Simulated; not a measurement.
# Rb_Al (+1) in a 72-atom cell of AlN (P6_3mc), part 2 of 2

Wanted: the geometry of Rb_Al at charge +1 in AlN (P6_3mc), and the states that it brings. We take a cell of 72 host atoms with 1 Al taken out and 1 Rb put in.

Plane-wave PAW DFT, r2SCAN; relaxation and single points of a defect supercell at fixed charge in a uniform background.

So far: Starting point; Geometry, r2SCAN.

### Step 2. Geometry, r2SCAN (continued)

Level of this step: plane-wave PAW DFT, r2SCAN; relaxation of all atoms of a defect supercell at fixed charge in a uniform background; PAW set soft_1.

The steps of the relaxation:

| step | energy less that of the first step (eV) | largest force component (eV/Å) |
| --- | --- | --- |
| 1 | 0.0000 | 8.3349 |
| 2 | -6.0509 | 4.5369 |
| 3 | -8.8777 | 1.4485 |
| 4 | -9.3795 | 0.2782 |
| 5 | -9.4062 | 0.3390 |
| 6 | -9.4153 | 0.1281 |
| 7 | -9.0537 | 1.6026 |
| 8 | -9.4226 | 0.0900 |
| 9 | -9.4170 | 0.2791 |
| 10 | -9.4274 | 0.0348 |
| 11 | -9.4278 | 0.0510 |
| 12 | -9.4285 | 0.0356 |
| 13 | -9.4286 | 0.0115 |
| 14 | -9.4286 | 0.0115 |

Relaxation steps 7, 9 were tried and not accepted.

The atoms that moved most (Å, from the sites as typed, ahead of the random displacement, the mean shift of all atoms taken out):

| atom | dx | dy | dz | length |
| --- | --- | --- | --- | --- |
| N40 | 0.005 | -0.004 | 0.557 | 0.557 |
| N11 | -0.391 | -0.223 | -0.179 | 0.484 |
| N43 | -0.002 | 0.449 | -0.179 | 0.484 |
| N35 | 0.316 | -0.183 | -0.148 | 0.394 |
| Al45 | 0.005 | 0.084 | 0.132 | 0.156 |
| Al13 | -0.070 | -0.047 | 0.131 | 0.155 |
| Al37 | 0.081 | -0.047 | 0.106 | 0.142 |
| Al41 | 0.000 | 0.060 | -0.124 | 0.138 |

The largest force component ends at 0.0115 eV/Å, within the tolerance of 0.02 eV/Å. The energy fell by 9.43 eV, counted from the randomly displaced start.

Neighbours of Rb34 at the end:

| atom | distance (Å) |
| --- | --- |
| N43 | 2.363 |
| N11 | 2.364 |
| N40 | 2.373 |
| N35 | 2.385 |
| N36 | 3.107 |
| Al42 | 3.116 |
| Al10 | 3.116 |
| Al13 | 3.131 |
| Al45 | 3.132 |
| Al66 | 3.181 |
| Al2 | 3.182 |
| Al37 | 3.189 |

### Step 3. Levels and charges at this geometry

The relaxed structure is kept and the sampling changed to a 2×2×2 shifted mesh. This run also reports how far each state near the gap is spread, and the spin density at the nuclei.

The sampling is now a 2×2×2 shifted mesh.

File qp1_M3.point/input.yaml:

```yaml
crystal:
  checkpoint: "../qp1_M3.relax.run"
  host: checkpoint
total_charge: 1
basis:
  ecutwfc: 500
  xc_grid: 2
hamiltonian:
  xc: r2scan
  pseudopotentials: { kind: paw, paw: { folder: soft_1 } }
kpoints:
  mp_grid: { grid: [2, 2, 2], shift: [0.5, 0.5, 0.5] }
magnetization:
  spin_polarized: true
  initial_magnetization: 3
  spin_locking: { lock_magnetization: hard }
scf:
  occupations: { method: fermi_dirac, width: 0.01 }
  max_iter: 60
output:
  forces: true
  eigenvalues: true
  charged_corrections:
    epsilon: [4.49, 4.49, 4.72]
    static_epsilon: [8.15, 8.15, 9.65]
    defect_position: [0.444444, 0.555556, 0.499602]
  eigenstates: { localisation: true }
  populations: true
  efg: {}
  band_densities: [{ bands: [v1, v1] }, { bands: [c1, c1] }]
  write_density: true
  write_potential: true
  volumetric_format: npy
  elf: true
checkpoint:
  read: "../qp1_M3.relax.run"
  write: "../qp1_M3.point.run"
  compress: false
  write_wavefunctions: false
  write_every: 100000
```

Run with:

```
> dft run input.yaml --threads 4 --pin off --max-ram 15073MiB --backend cpu --events-out ev --progress --plain --runs-dir out
```

Numbers of over 12 decimals in the logs are rounded to 6 here.

The program printed:

```text
[...]
crystal.checkpoint: the structure is that of <dir>, a `relax` run, at its step 14: its result, under r2scan at a charge of 1 e; 72 atoms read, 0 with a starting moment; crystal.structure_sha256 for this input is
Rb: output.efg is read without spin–orbit coupling, which moves field gradients at and beside such atoms by some per cent and up to a factor of two; PAW files take it under magnetization.noncollinear and magnetization.spin_orbit
[...]
Crystal: 72 atoms, lattice volume = 748.907 Å³
Basis set: ecut = 500 eV, 18913 PW (Γ), exchange–correlation on 144×144×150 points (8 copies of the dense FFT grid, shifted against one another)
Bands: 220, of which v1, the nominal top of the filled ones, is band 147 counted from 1 (146 counted from 0)
Symmetry: 1 space group operations
[...]
k-points: 4 of 8 (time reversal used)
[...]
Stability of the state it starts from, as read at its close in the collinear treatment: not read, because the mixer in use, unlike msr1, does not test its closes by its own steps (another_mixer); its run was given moments
Starting moments: Σ|m| = 3 μB on 72 of 72 sites; this step starts from the density that it was given
[...]
SCF iter  11: F=-36160.243641 eV  HF=-36160.243641 eV  |F-HF|=3.37e-8  |Δ(HF+E_count)|=   3.21e-8  Δρ=2.34e-6 (↑1.91e-6 ↓2.34e-6)  dr2=7.49e-8  dr2_τ=9.07e-10  dr2_m=2.94e-9  M=3.000 μB ∫|m|=3.340 μB  ethr=3.41e-11  ⟨swp⟩=16.9  Hψ=12952  notcnv=0
SCF 1 converged in 11 iterations: F = -36160.243641 eV  dr2 = 7.49e-8
[...]
this state was not tested for a lower state beside it, because the mixer in use, unlike msr1, does not test its closes by its own steps (another_mixer; see scf.mixing.algorithm and scf.lower_state_search)
SCF converged after 11 iterations
Magnetization: 3.0000 μB (148.0000 up, 145.0000 down)
Absolute magnetization: 3.3445 μB (∫|ρ↑−ρ↓|, with the PAW one-centre terms)
[...]
Per-site moments (μB) at R_I (Å): [(0.00013667, 0.773303), (-0.000654295, 0.763362), (0.00335149, 0.771841), [... 69 left out ...]
Free energy (F): -36160.243641 eV
[...]
Internal energy: -36160.243641 eV  (E = F + TS)
E sigma→0 (E₀):  -36160.243641 eV
Fermi energy:    8.153593 (↑ 10.024303, ↓ 8.153593) eV
[...]
--- Forces (eV/Å), atoms counted from 1 ---
  atom   1  Al    -0.01547066    -0.02330222    -0.02687752
  atom   2  Al    -0.07672224     0.10164303    -0.05813964
  [... 8 atoms left out ...]
  atom  11  N      0.05355662    -0.03610211     0.04539541
  [... 14 atoms left out ...]
  atom  26  Al    -0.08487946    -0.13313755     0.04922751
  [... 6 atoms left out ...]
  atom  33  Al    -0.02800862     0.01627460    -0.20518927
  atom  34  Rb    -0.07860790     0.04356037    -0.05375968
  atom  35  N      0.11973680    -0.06516806     0.04113750
  atom  36  N     -0.00728696     0.00577253     0.01873496
  [... 3 atoms left out ...]
  atom  40  N      0.00475098     0.00447292     0.04052191
  [... 2 atoms left out ...]
  atom  43  N      0.05660829    -0.02304586     0.03789278
  [... 14 atoms left out ...]
  atom  58  Al     0.07455729     0.13617523     0.05190447
  [... 14 atoms left out ...]
  max |Σ_I F_I| component: 3.22e-2 eV/Å
--- PAW observables at the nuclei: V_zz in 10²¹ V/m², potentials from the cell's mean, atoms counted from 1 ---
  [... 2 lines on atoms farther from the defect left out ...]
  atom   2  Al V_zz =    -1.462120   η = 0.3164   by run symmetry: allowed
            electrostatic potential = -1231.308404 V   contact ρ = 10108.377082 e/Å³   contact ρ_s (e/Å³): all electrons -0.122647, valence -0.119448
  [... 16 lines on atoms farther from the defect left out ...]
  atom  11  N  V_zz =    +7.330811   η = 0.0373   by run symmetry: allowed
[...]
atom  26  Al V_zz =    -1.588027   η = 0.7095   by run symmetry: allowed
[...]
atom  33  Al V_zz =    +0.810653   η = 0.3775   by run symmetry: allowed
[...]
atom  34  Rb V_zz =    +2.679741   η = 0.7004   by run symmetry: allowed
[...]
atom  35  N  V_zz =    +1.710033   η = 0.1391   by run symmetry: allowed
[...]
atom  36  N  V_zz =    +0.200344   η = 0.9276   by run symmetry: allowed
[...]
atom  40  N  V_zz =    +8.138634   η = 0.0119   by run symmetry: allowed
[...]
atom  43  N  V_zz =    +7.312992   η = 0.0377   by run symmetry: allowed
[...]
atom  58  Al V_zz =    -1.588632   η = 0.7092   by run symmetry: allowed
[...]
F Makov-Payne    = n/a  (the rows are of the electrons' constant alone; dft place-levels tells what screens the charge)
[...]
--- Band table (eV; the first three rows and the last of 8) ---
[...]
[... further k-points left out ...]
--- Löwdin populations: 72 sites ---
  site symbol       q [e]    m [muB]
     0     Al      1.8490    -0.0003
     1     Al      1.8844    -0.0182
  [... 8 atoms left out ...]
    10      N      5.8675     0.7143
  [... 14 atoms left out ...]
    25     Al      1.8837    -0.0107
  [... 6 atoms left out ...]
    32     Al      1.8727    -0.0067
    33     Rb      7.8532     0.1108
    34      N      6.0512     0.3188
    35      N      6.0469     0.0236
  [... 3 atoms left out ...]
    39      N      5.8352     0.7531
  [... 2 atoms left out ...]
    42      N      5.8683     0.7129
  [... 14 atoms left out ...]
    57     Al      1.8837    -0.0106
  [... 14 atoms left out ...]
  spilling = 0.008411 (of n_electrons = 293.000000)
--- Band densities, each state counted as filled ---
  window                                       electrons  max residual (eV)  cut levels
  bands: [v1, v1]                    1.000000 + 1.000000             1.7e-4           0
  bands: [c1, c1]                    1.000000 + 1.000000             3.3e-4           0
```

The job ended after 3.7 min (4 threads of Arm Neoverse V1, shared host; peak memory 4.6 GiB; 14 min of CPU time).

The column dr2 measures how far the density is from self-consistency, as an energy; F and HF (Harris–Foulkes) agree once it is small.

Under r2SCAN at a 2×2×2 shifted mesh the largest force component on this structure is 0.21 eV/Å, so it isn't at rest in these settings.

States next to the filling edge at the first k-point, on the run's own zero (eigenstates.tsv). The participation number counts the atoms that a state is spread over, of 72; bands count from 0.

| spin | band | energy (eV) | occupation | participation | largest share on | share |
| --- | --- | --- | --- | --- | --- | --- |
| down | 139 | 6.661 | 1.00 | 38.4 | N60 | 0.05 |
| down | 140 | 6.726 | 1.00 | 38.4 | N44 | 0.05 |
| down | 141 | 6.782 | 1.00 | 34.5 | N35 | 0.08 |
| down | 142 | 6.829 | 1.00 | 34.8 | N35 | 0.07 |
| down | 143 | 6.856 | 1.00 | 42.1 | N12 | 0.05 |
| down | 144 | 7.949 | 1.00 | 4.2 | N35 | 0.46 |
| down | 145 | 8.394 | 0.00 | 5.0 | N40 | 0.42 |
| down | 146 | 8.722 | 0.00 | 7.1 | N43 | 0.23 |
| down | 147 | 8.859 | 0.00 | 6.5 | N11 | 0.26 |
| down | 148 | 13.038 | 0.00 | 58.5 | Al18 | 0.03 |
| down | 149 | 13.090 | 0.00 | 51.9 | Al53 | 0.04 |
| up | 142 | 6.684 | 1.00 | 37.4 | N12 | 0.06 |
| up | 143 | 6.712 | 1.00 | 29.4 | N43 | 0.10 |
| up | 144 | 6.752 | 1.00 | 37.3 | N28 | 0.07 |
| up | 145 | 6.819 | 1.00 | 30.3 | N11 | 0.11 |
| up | 146 | 6.944 | 1.00 | 18.8 | N43 | 0.13 |
| up | 147 | 7.451 | 1.00 | 3.5 | N35 | 0.52 |
| up | 148 | 13.014 | 0.00 | 58.8 | Al18 | 0.03 |
| up | 149 | 13.042 | 0.00 | 54.8 | Al53 | 0.04 |
| up | 150 | 13.185 | 0.00 | 54.4 | Al45 | 0.05 |
| up | 151 | 13.243 | 0.00 | 57.0 | Al13 | 0.04 |
| up | 152 | 13.393 | 0.00 | 62.2 | Al37 | 0.03 |

Under r2SCAN at the first k-point of a 2×2×2 shifted mesh, the highest filled state is spin down, spread over 4 of 72 atoms, and the lowest empty one, 0.45 eV above it, is spin down, spread over 5 of 72 atoms.

Valence electrons by atom (Löwdin), nearest atoms first, with the excess over far atoms of the same element, which can also hold differences between inequivalent host sites (the log counts sites from 0):

| atom | distance from the centre (Å) | electrons | excess |
| --- | --- | --- | --- |
| Rb34 | 0.11 | 7.853 | - |
| N35 | 2.29 | 6.051 | -0.010 |
| N11 | 2.37 | 5.867 | -0.193 |
| N43 | 2.38 | 5.868 | -0.193 |
| N40 | 2.45 | 5.835 | -0.226 |
| N36 | 3.03 | 6.047 | -0.014 |
| Al26 | 3.14 | 1.884 | 0.033 |
| Al58 | 3.15 | 1.884 | 0.033 |

The largest moments in the atoms' spheres: N40 0.53, N11 0.49, N43 0.49, N35 0.21, Rb34 0.14, N51 0.08 μB.

Isotropic hyperfine couplings from the contact spin densities (Fermi contact term with core polarisation, no dipolar part), the largest:

| atom | isotope | distance from the centre (Å) | contact spin density (e/Å³) | A (MHz) |
| --- | --- | --- | --- | --- |
| Rb34 | 85Rb | 0.11 | 3.39 | 72.4 |
| N40 | 14N | 2.45 | 0.724 | 11.6 |
| N11 | 14N | 2.37 | 0.676 | 10.8 |
| N43 | 14N | 2.38 | 0.674 | 10.8 |
| Al10 | 27Al | 3.18 | -0.149 | -8.6 |
| Al42 | 27Al | 3.18 | -0.149 | -8.6 |
| Al37 | 27Al | 3.20 | -0.141 | -8.1 |
| Al13 | 27Al | 3.21 | -0.134 | -7.7 |
| Al45 | 27Al | 3.22 | -0.134 | -7.7 |
| Al2 | 27Al | 3.17 | -0.123 | -7.1 |

Spin density in the ac plane at fractional y = 0.556, through the centre, with atoms of Al and N and Rb within 0.45 Å of it.

Ten even steps from '_' (-0.07 × 1e-1 e/Å³) to '@' (8.14 × 1e-1 e/Å³), each cell a mean:
```
____________________________________________________
____________________________________________________
____________________________________________________
______________________....__________________________
____________________::##**..________________________
____________________..%%**..________________________
____________________::@@**..________________________
____________________::++==..________________________
____________________________________________________
____________________________________________________
____________________________________________________
____________________________________________________
____________________________________________________
____________________________________________________
____________________________________________________
____________________________________________________
____________________________________________________
____________________________________________________
____________________________________________________
____________________________________________________
____________________________________________________
____________________________________________________
____________________________________________________
____________________________________________________
```
Columns run along a (9.3 Å), rows up along c (10.0 Å). Atoms in or near the plane, at fractional coordinates: Al at (0.10, 0.50), N at (0.11, 0.19), Al at (0.11, 0.00), N at (0.11, 0.69), Rb at (0.44, 0.51), N at (0.44, 0.20), Al at (0.45, 0.00), N at (0.45, 0.75), Al at (0.78, 0.50), N at (0.78, 0.19), Al at (0.78, 0.00), N at (0.78, 0.69).

Electrostatic potential energy in the ac plane at fractional y = 0.556, through the centre, with atoms of Al and N and Rb within 0.45 Å of it. With pseudopotentials it is smooth inside the atoms' cores, unlike the true potential.

Ten even steps from '_' (-41 eV) to '@' (11 eV), each cell a mean:
```
####@@@@####@@@@@@####@@%%**%%@@@@%%##%%@@%%**%%@@@@
@@##****##%%@@@@@@%%##****##@@@@@@@@%%******%%@@@@@@
@@@@%%%%@@@@@@@@@@@@@@%%%%@@@@@@@@@@@@%%%%%%@@@@@@@@
@@@@@@@@@@@@@@@@@@@@@@@@@@@@@@@@@@@@@@@@@@@@@@@@@@@@
@@@@@@@@@@@@%%%%%%@@##==++%%@@%%%%%%@@@@@@@@@@@@%%%%
%%@@####%%%%%%##%%%%--____++%%%%##%%@@%%##%%@@%%####
%%**::..==%%%%%%%%%%==__..**@@%%%%%%##--..--##%%##%%
@@**..__--%%@@@@@@@@%%**##%%@@@@@@@@##::__..##@@@@@@
@@%%++==##@@@@@@@@@@@@%%%%@@@@@@@@@@@@**==**@@@@@@@@
@@%%####%%@@@@@@@@%%##++**%%@@@@@@@@@@%%##%%@@@@@@@@
%%**####**%%@@@@%%**..____==%%@@@@@@##**######%%@@@@
####@@@@####@@@@%%--______..##@@@@%%**%%@@@@**%%@@@@
####@@@@####@@@@%%++______--%%@@@@@@##%%@@%%**%%@@@@
%%##****##@@@@@@@@%%**==++##@@@@@@@@%%##****%%@@@@@@
@@@@%%%%@@@@@@@@@@@@@@%%@@@@@@@@@@@@@@@@%%%%@@@@@@@@
@@@@@@@@@@@@@@@@@@@@@@@@@@@@@@@@@@@@@@@@@@@@@@@@@@@@
@@@@@@@@@@@@@@%%@@@@@@@@@@@@@@%%%%@@@@@@@@@@@@%%%%%%
%%@@%%%%@@@@%%##%%@@%%**##%%@@%%##%%@@%%##%%@@%%####
%%**::..++%%%%##%%%%==__..**%%%%##%%%%==..--##%%##%%
@@++____--%%@@%%@@%%--__..++@@@@@@@@##::__..##@@@@@@
@@##====##@@@@@@@@@@##++**%%@@@@@@@@@@**--++%%@@@@@@
@@%%####%%@@@@@@@@@@%%####%%@@@@@@@@@@%%####@@@@@@@@
%%**####**%%@@@@@@##**####**%%@@@@@@##########%%@@@@
####@@@@####@@@@@@##%%@@@@####@@@@%%**%%@@@@**%%@@@@
```
Columns run along a (9.3 Å; values clipped at the 3rd and 97th percentile), rows up along c (10.0 Å). Atoms in or near the plane, at fractional coordinates: Al at (0.10, 0.50), N at (0.11, 0.19), Al at (0.11, 0.00), N at (0.11, 0.69), Rb at (0.44, 0.51), N at (0.44, 0.20), Al at (0.45, 0.00), N at (0.45, 0.75), Al at (0.78, 0.50), N at (0.78, 0.19), Al at (0.78, 0.00), N at (0.78, 0.69).

Valence density in the ac plane at fractional y = 0.556, through the centre, with atoms of Al and N and Rb within 0.45 Å of it. It is the smooth field of the valence electrons, not physical close to the nuclei.

Values in e/Å³, 13 rows by 16 columns, each cell a mean:
```
0.3 0.1 0.1 0.4 0.5 0.4 0.2 0.1 0.3 0.5 0.5 0.2 0.1 0.2 0.4 0.5
0.2 0.1 0.1 0.2 0.2 0.2 0.2 0.2 0.2 0.2 0.2 0.1 0.1 0.1 0.2 0.3
0.2 0.3 0.4 0.2 0.1 0.3 1.2 1.7 0.7 0.2 0.1 0.3 0.4 0.3 0.2 0.1
0.7 2.3 2.3 0.6 0.2 0.4 1.9 2.7 1.1 0.2 0.3 1.2 2.7 1.7 0.4 0.2
0.5 2.0 1.9 0.5 0.1 0.1 0.4 0.5 0.2 0.1 0.2 1.0 2.3 1.4 0.3 0.1
0.2 0.3 0.3 0.2 0.1 0.4 1.4 1.5 0.8 0.1 0.1 0.2 0.3 0.3 0.1 0.1
0.3 0.1 0.1 0.2 0.2 0.7 1.8 1.8 1.2 0.2 0.2 0.2 0.1 0.1 0.3 0.4
0.3 0.1 0.2 0.3 0.2 0.2 0.7 0.8 0.3 0.2 0.3 0.2 0.1 0.2 0.4 0.4
0.1 0.1 0.1 0.1 0.1 0.1 0.1 0.1 0.1 0.1 0.1 0.1 0.1 0.1 0.2 0.2
0.4 1.1 1.0 0.3 0.1 0.3 1.0 1.5 0.6 0.2 0.2 0.6 1.2 0.8 0.3 0.2
0.9 3.0 2.6 0.6 0.2 0.4 2.1 3.0 1.2 0.2 0.3 1.3 3.2 2.1 0.4 0.2
0.3 1.0 0.9 0.3 0.1 0.2 0.6 0.8 0.4 0.1 0.1 0.5 1.1 0.7 0.2 0.1
0.2 0.1 0.1 0.2 0.2 0.2 0.1 0.1 0.2 0.2 0.2 0.2 0.1 0.1 0.2 0.2
```
Columns run along a (9.3 Å), rows up along c (10.0 Å). Atoms in or near the plane, at fractional coordinates: Al at (0.10, 0.50), N at (0.11, 0.19), Al at (0.11, 0.00), N at (0.11, 0.69), Rb at (0.44, 0.51), N at (0.44, 0.20), Al at (0.45, 0.00), N at (0.45, 0.75), Al at (0.78, 0.50), N at (0.78, 0.19), Al at (0.78, 0.00), N at (0.78, 0.69).

From the caveats of place-levels on the r2SCAN run of this state at a 2×2×2 shifted mesh, each cut to its opening words:

- charge +1 (3 μB): it parts from the run at its places by a charge that spreads by about 1.9 Å along one vector (1.7 Å or more is wide), by its potential at epsilon [4.49, 4.49, [...]
- charge +1 (3 μB): its alignment with the host at atomic sites is doubtful: the mean over the far sites moves by -0.0636 eV from their farther parts to their nearer, more than [...]
- charge +1 (3 μB): the far atoms show a dipole or second moment of the defect's charge, for which the correction takes or leaves out 0.061 eV: further moments aren't read, and [...]
- charge +1 (3 μB): its displacements don't fall off away from the defect: farther atoms stand 0.029 Å off the host's places
- charge +1 (3 μB): flagged: stability check not made

### Step 4. Results

```
charge                                                                 : +1
total moment                                                           : 3.00 μB, locked in the input
energy gained in the first finished relaxation of this state as set up : 9.43 eV, from the randomly displaced start
largest displacement from the ideal sites                              : 0.56 Å
neighbours of Rb34                                                     : N 2.36, N 2.36, N 2.37, N 2.39, N 3.11, Al 3.12, Al 3.12, Al 3.13, Al 3.13 Å
correction by place-levels, image charge and alignment (r2SCAN)        : 0.42 eV
move of Rb34 off its site                                              : 0.12 Å
highest filled state at the first k-point                              : spin down, spread over 4 of 72 atoms
lowest empty state at the first k-point                                : 0.45 eV above it, spin down, spread over 5 of 72 atoms
largest moment in an atom's sphere                                     : 0.53 μB on N40; 2 others come within a tenth of that
```

What this shows: At charge +1 the cell relaxes by 9.43 eV from its start (a figure that depends in part on that start) in its first finished relaxation; after the last one (r2SCAN) atoms stand up to 0.56 Å from the ideal sites; at the first k-point the highest filled state is spread over 4 of 72 atoms and the lowest empty one lies 0.45 eV above it. place-levels (r2SCAN) holds charge +1 at 3 μB (lowest) and 1 μB (0.01 eV over the lowest), and puts (+1/0) at 0.72 eV above the valence top, with a gap of 4.88 eV. The energy fell by 9.429 eV from the randomly displaced start; against the sites as typed, N40 ends farthest off, by 0.56 Å, once the mean shift is taken out. Against a neutral run at the same places, place-levels reads the difference in charge as wide (1.88 Å where it is widest against the cell, wide from 1.72 Å); the carrier so read can be that of either run. What this leaves open: r2SCAN makes the gap too small and tends to spread out bound carriers; force components of up to 0.21 eV/Å remain in a run at the final settings.

[Logs are printed without paths, hosts, clocks, repeated set-up lines and the standing remarks that a program may print on its own settings, such as how far it seeks lower states.]

[Hosts, paths, dates, database ids (printed as entryN), source tags and the programs' standing remarks are cut or masked in the printed files.]

[A defect's name tells the site on which it was built; relaxed atoms can leave that site.]

[For some hosts the program warned that the k-mesh of the response run may be too coarse for force constants and the static dielectric constant; such warnings are not shown here.]
